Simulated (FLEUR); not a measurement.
## Energy mapping worked by hand: EuS

Aim: get Heisenberg couplings of EuS from the energies of collinear orders, with pencil and paper, and test them on an order left out of the fit.

Main program and level: FLEUR MaX-R8.1; PBE with U = 6 eV on Eu f; all-electron FLAPW, Dirac cores, scalar-relativistic bands.

The database entry behind the starting cell differs from later determinations by our own check (0.1 to 0.3 % short, probably kX units), so it need not match the best structure at ambient conditions.

**1. Set-up**

It takes space group Fm-3m (No. 225, cubic). The conventional cell has a = 5.957 Å, b = 5.957 Å, c = 5.957 Å, α = 90.00°, β = 90.00°, γ = 90.00°. Nearest to Eu lie 6 S at 2.98 Å. Nearest to S lie 6 Eu at 2.98 Å. Farther neighbours and most contacts between anions are not listed.

**2. The parallel order**

All energies count from this run. The U counters the self-interaction that shrinks the moments of a localised shell.

The file n_mmp_mat seeds the f occupations with whole cubic orbitals by Hund's first rule, so that the U acts from the first pass. inpgen writes inp.xml from crystal.txt; cutoffs, mixing, functional, smearing and local orbitals are then set in the file. The k list default-1 (kpts.xml, not shown) is a Γ-centred 8×8×8 mesh; where the ranks do not divide the number of points, some are split in two of half the weight.

Input file inp.xml:

```
<?xml version="1.0" encoding="UTF-8" standalone="no"?>
<fleurInput fleurInputVersion="0.39">
   <comment>
      EuS
   </comment>
   <calculationSetup>
      <cutoffs Kmax="3.6" Gmax="10.8" GmaxXC="10.8" numbands="0"/>
      <scfLoop itmax="120" minDistance="0.0001" maxIterBroyd="15" imix="Anderson" alpha="0.05" precondParam="0.0" spinf="2.0" sdNocoIR="T"/>
      <coreElectrons ctail="T" frcor="F" kcrel="0" coretail_lmax="0"/>
      <xcFunctional name="pbe" relativisticCorrections="F"/>
      <magnetism jspins="2"/>
      <soc l_soc="F" theta="0.0" phi="0.0" spav="F"/>
      <expertModes spex="0" secvar="F"/>
      <geometryOptimization l_f="F" forcealpha="1.0" forcemix="BFGS" epsdisp="0.00001" epsforce="0.00001"/>
      <ldaU l_linMix="F" mixParam="0.05" spinf="1.0"/>
   </calculationSetup>
   <cell>
      <bzIntegration valenceElectrons="23.0" mode="hist" fermiSmearingEnergy="0.00183747">
         <kPointListSelection listName="default-1"/>
         <xi:include xmlns:xi="http://www.w3.org/2001/XInclude" href="kpts.xml"> </xi:include>
      </bzIntegration>
      <xi:include xmlns:xi="http://www.w3.org/2001/XInclude" href="sym.xml"> </xi:include>
      <bulkLattice scale="1.0">
         <bravaisMatrix>
            <row-1>    0.0000000000000000     5.6285492621210995     5.6285492621210995</row-1>
            <row-2>    5.6285492621210995     0.0000000000000000     5.6285492621210995</row-2>
            <row-3>    5.6285492621210995     5.6285492621210995     0.0000000000000000</row-3>
         </bravaisMatrix>
      </bulkLattice>
   </cell>
   <atomSpecies>
      <species name="Europium (7.000" element="Eu" atomicNumber="63">
         <mtSphere radius="2.8" gridPoints="925" logIncrement="0.014"/>
         <atomicCutoffs lmax="10" lnonsphr="8"/>
         <electronConfig flipSpins="F">
            <coreConfig>(1s1/2) (2s1/2) (2p1/2) (2p3/2) (3s1/2) (3p1/2) (3p3/2) (4s1/2) (3d3/2) (3d5/2) (4p1/2) (4p3/2) (4d3/2) (4d5/2)</coreConfig>
            <valenceConfig>(5s1/2) (5p1/2) (5p3/2) (6s1/2) (4f5/2) (4f7/2)</valenceConfig>
            <stateOccupation state="(4f5/2)" spinUp="3.0" spinDown="0.0"/>
            <stateOccupation state="(4f7/2)" spinUp="4.0" spinDown="0.0"/>
         </electronConfig>
         <energyParameters s="6" p="6" d="5" f="4"/>
         <ldaU l="3" U="6.0" J="0.0" l_amf="F"/>
         <lo type="SCLO" l="0" n="5" eDeriv="0"/>
         <lo type="SCLO" l="1" n="5" eDeriv="0"/>
      </species>
      <species name="Sulfur (S)" element="S" atomicNumber="16">
         <mtSphere radius="2.17" gridPoints="717" logIncrement="0.016"/>
         <atomicCutoffs lmax="8" lnonsphr="6"/>
         <electronConfig flipSpins="F">
            <coreConfig>(1s1/2) (2s1/2) (2p1/2) (2p3/2)</coreConfig>
            <valenceConfig>(3s1/2) (3p1/2) (3p3/2)</valenceConfig>
            <stateOccupation state="(3p1/2)" spinUp="0.666667" spinDown="0.666667"/>
            <stateOccupation state="(3p3/2)" spinUp="1.333333" spinDown="1.333333"/>
         </electronConfig>
         <energyParameters s="3" p="3" d="3" f="4"/>
      </species>
   </atomSpecies>
   <atomGroups>
      <atomGroup species="Europium (7.000">
         <relPos label="                   1">.0000000000 .0000000000 .0000000000</relPos>
         <force calculate="T" relaxXYZ="TTT"/>
      </atomGroup>
      <atomGroup species="Sulfur (S)">
         <relPos label="                   2">1.000/2.000 1.000/2.000 1.000/2.000</relPos>
         <force calculate="T" relaxXYZ="TTT"/>
      </atomGroup>
   </atomGroups>
   <output dos="F" band="F" slice="F">
      <bandDOS minEnergy="-.5*Htr" maxEnergy="0.5*Htr" sigma="0.015" storeEVData="T"/>
      <plotting iplot="0" polar="F">
         <plot TwoD="T" vec1="  1.0  0.0  0.0" vec2="  0.0  1.0  0.0" vec3="  0.0  0.0  1.0" zero="  0.0  0.0  0.0" file="plot"/>
      </plotting>
      <moessbauerParams electricFieldGradient="F" isomerShift="F" coreHyperfine="F" valenceHyperfine="F"/>
   </output>
</fleurInput>
```

Input file crystal.txt:

```
EuS
&input film=F cartesian=F /
0.00000000000  2.97850000000  2.97850000000
2.97850000000  0.00000000000  2.97850000000
2.97850000000  2.97850000000  0.00000000000
1.8897261246
1.0 1.0 1.0

2
63 0.00000000000  0.00000000000  0.00000000000 : 7.000
16 0.50000000000  0.50000000000  0.50000000000

&kpt div1=8 div2=8 div3=8 gamma=T /
```

Run with:

```bash
$ OMP_NUM_THREADS=1 inpgen -f crystal.txt > inpgen.log  # inp.xml is then edited as shown
$ OMP_NUM_THREADS=1 mpirun -n 4 fleur_MPI > fleur.log
```

Output:

```text
Welcome to FLEUR        (www.flapw.de)
      MaX-Release 8.1          (www.max-centre.eu)

 ========== k-point set info ==========
 Selected k-point list: default-1
 k-point list type: mesh
 0 x 0 x 0
 Number of k points: 32

 [... set-up left out ...]
 Iteration:     1   Distance:       6.67980016 me/bohr^3
 Iteration:     2   Distance:       5.92568734 me/bohr^3
 Iteration:     3   Distance:       2.80276364 me/bohr^3
 Iteration:     4   Distance:       2.09151162 me/bohr^3
 Iteration:     5   Distance:       1.46524314 me/bohr^3
[...]
[... left out ...]
            <freeEnergy value="-11251.8275647553"/>
            <extrapolationTo0K value="-11251.8275646807"/>
         </totalEnergy>
         [... left out ...]
         <ldaUDensityMatrixConvergence>
            <distance spin="1" distance="0.000001"/>
            <distance spin="2" distance="0.000000"/>
         </ldaUDensityMatrixConvergence>
         <densityConvergence units="me/bohr^3">
            <chargeDensity spin="1" distance="0.0000310611"/>
            <chargeDensity spin="2" distance="0.0000313552"/>
            <overallChargeDensity distance="0.0000608313"/>
            <spinDensity distance="0.0000139798"/>
         </densityConvergence>
      </iteration>
```

The job ended after 15 s (4 MPI ranks of Intel Xeon Platinum 8488C (Sapphire Rapids), shared host; peak memory 0.26 GiB).

Spin moment in the muffin-tin sphere by atom:

| atom | spin moment in the muffin-tin sphere (μB) |
| --- | --- |
| Eu1 | 6.94 |
| S2 | -0.06 |

Read from the output:

| Quantity | Value |
| --- | --- |
| free energy | -306177.8258 eV |
| program's band gap on this mesh (in a metal only a level spacing) | 0.7058 eV |
| magnetization | 7 μB |
| final state | ferromagnetic, with opposed induced moments |

After 15 cycles the largest moment stands at 6.94 μB.

**3. The orders used for the fit**

The other orders were run with the same settings, on meshes that hold the same points. Free energies are divided by the number of Eu atoms; q is in fractions of the reciprocal vectors of the first run's cell.

| order | atoms | mesh | free energy (eV) | eV per Eu | largest moment (μB) |
| --- | --- | --- | --- | --- | --- |
| F + | 2 | 8×8×8 | -306177.8258 | -306177.8258 | 6.94 |
| AF q=(0,1/2,1/2) +- | 4 | 8×4×8 | -612355.6405 | -306177.8202 | 6.94 |

**4. Counting neighbours**

With E = −Σ J e_i·e_j over ordered pairs of unit vectors, turning a neighbour from parallel to opposed costs 2J a Eu atom. So an order lies 2 Σ n J over the parallel one, n being the opposed neighbours in each shell.

| shell | distance (Å) | neighbours | opposed in AF q=(0,1/2,1/2) +- | opposed in AF q=(0,0,1/2) +- |
| --- | --- | --- | --- | --- |
| J1 | 4.21 | 12 | 8 | 6 |
| J2 | 5.96 | 6 | 0 | 6 |

Only J1 is kept.

**5. Solving**

```
2 × 8 × J1 = +5.6 meV    (AF q=(0,1/2,1/2) +-)
J1 = +0.35 meV
```

**6. The test**

The couplings now give the orders that were left out:

```
2 × 6 × (+0.35) = +4.2 meV    (AF q=(0,0,1/2) +-)
```

The runs themselves:

| order | atoms | mesh | free energy (eV) | eV per Eu | largest moment (μB) | over the parallel order (meV) | foretold (meV) |
| --- | --- | --- | --- | --- | --- | --- | --- |
| AF q=(0,0,1/2) +- | 4 | 8×8×4 | -612355.6472 | -306177.8236 | 6.95 | +2.2 | +4.2 |

**7. One more shell**

One try is to add the next shell, though changing moments can also cause the miss. Both differences then fix both couplings, and no order is left for a test.

```
2 × 8 × J1 = +5.6 meV    (AF q=(0,1/2,1/2) +-)
2 × 6 × J1 + 2 × 6 × J2 = +2.2 meV    (AF q=(0,0,1/2) +-)
J1 = +0.35 meV
J2 = -0.17 meV
```

**8. Results**

| Property | Result |
| --- | --- |
| effective coupling of the reversed pairs, counted on J1 (Eu–Eu at 4.21 Å) | 0.35 meV |
| largest miss on the orders left out | 2.0 meV |
| J1 with two shells | 0.35 meV |
| J2 with two shells | -0.17 meV |

The model misses the order left out by 2.0 meV, 36 % of the largest distance from the parallel order, so it fails: these couplings alone don't describe the crystal. With the next shell added the couplings are J1 = +0.35 and J2 = -0.17 meV, untested. The largest moments of the orders differ by 0.14 % of the greatest. One difference fixes one number: it sums all reversed shells and need not be the coupling of the nearest one, even in sign. The f shell is half filled, so the spin-only picture is fair.

[Logs and program files are shortened in this print: banners, set-up blocks, solver, clock and traceback lines can be left out without a mark of their own.]

[Logs are printed without paths, hosts, clocks, repeated set-up lines and the standing remarks that a program may print on its own settings, such as how far it seeks lower states.]

[Hosts, paths, dates, database ids (printed as entryN), source tags and the programs' standing remarks are cut or masked in the printed files.]

[Where a cell is said to come from a database of computed structures, the database is the Materials Project.]
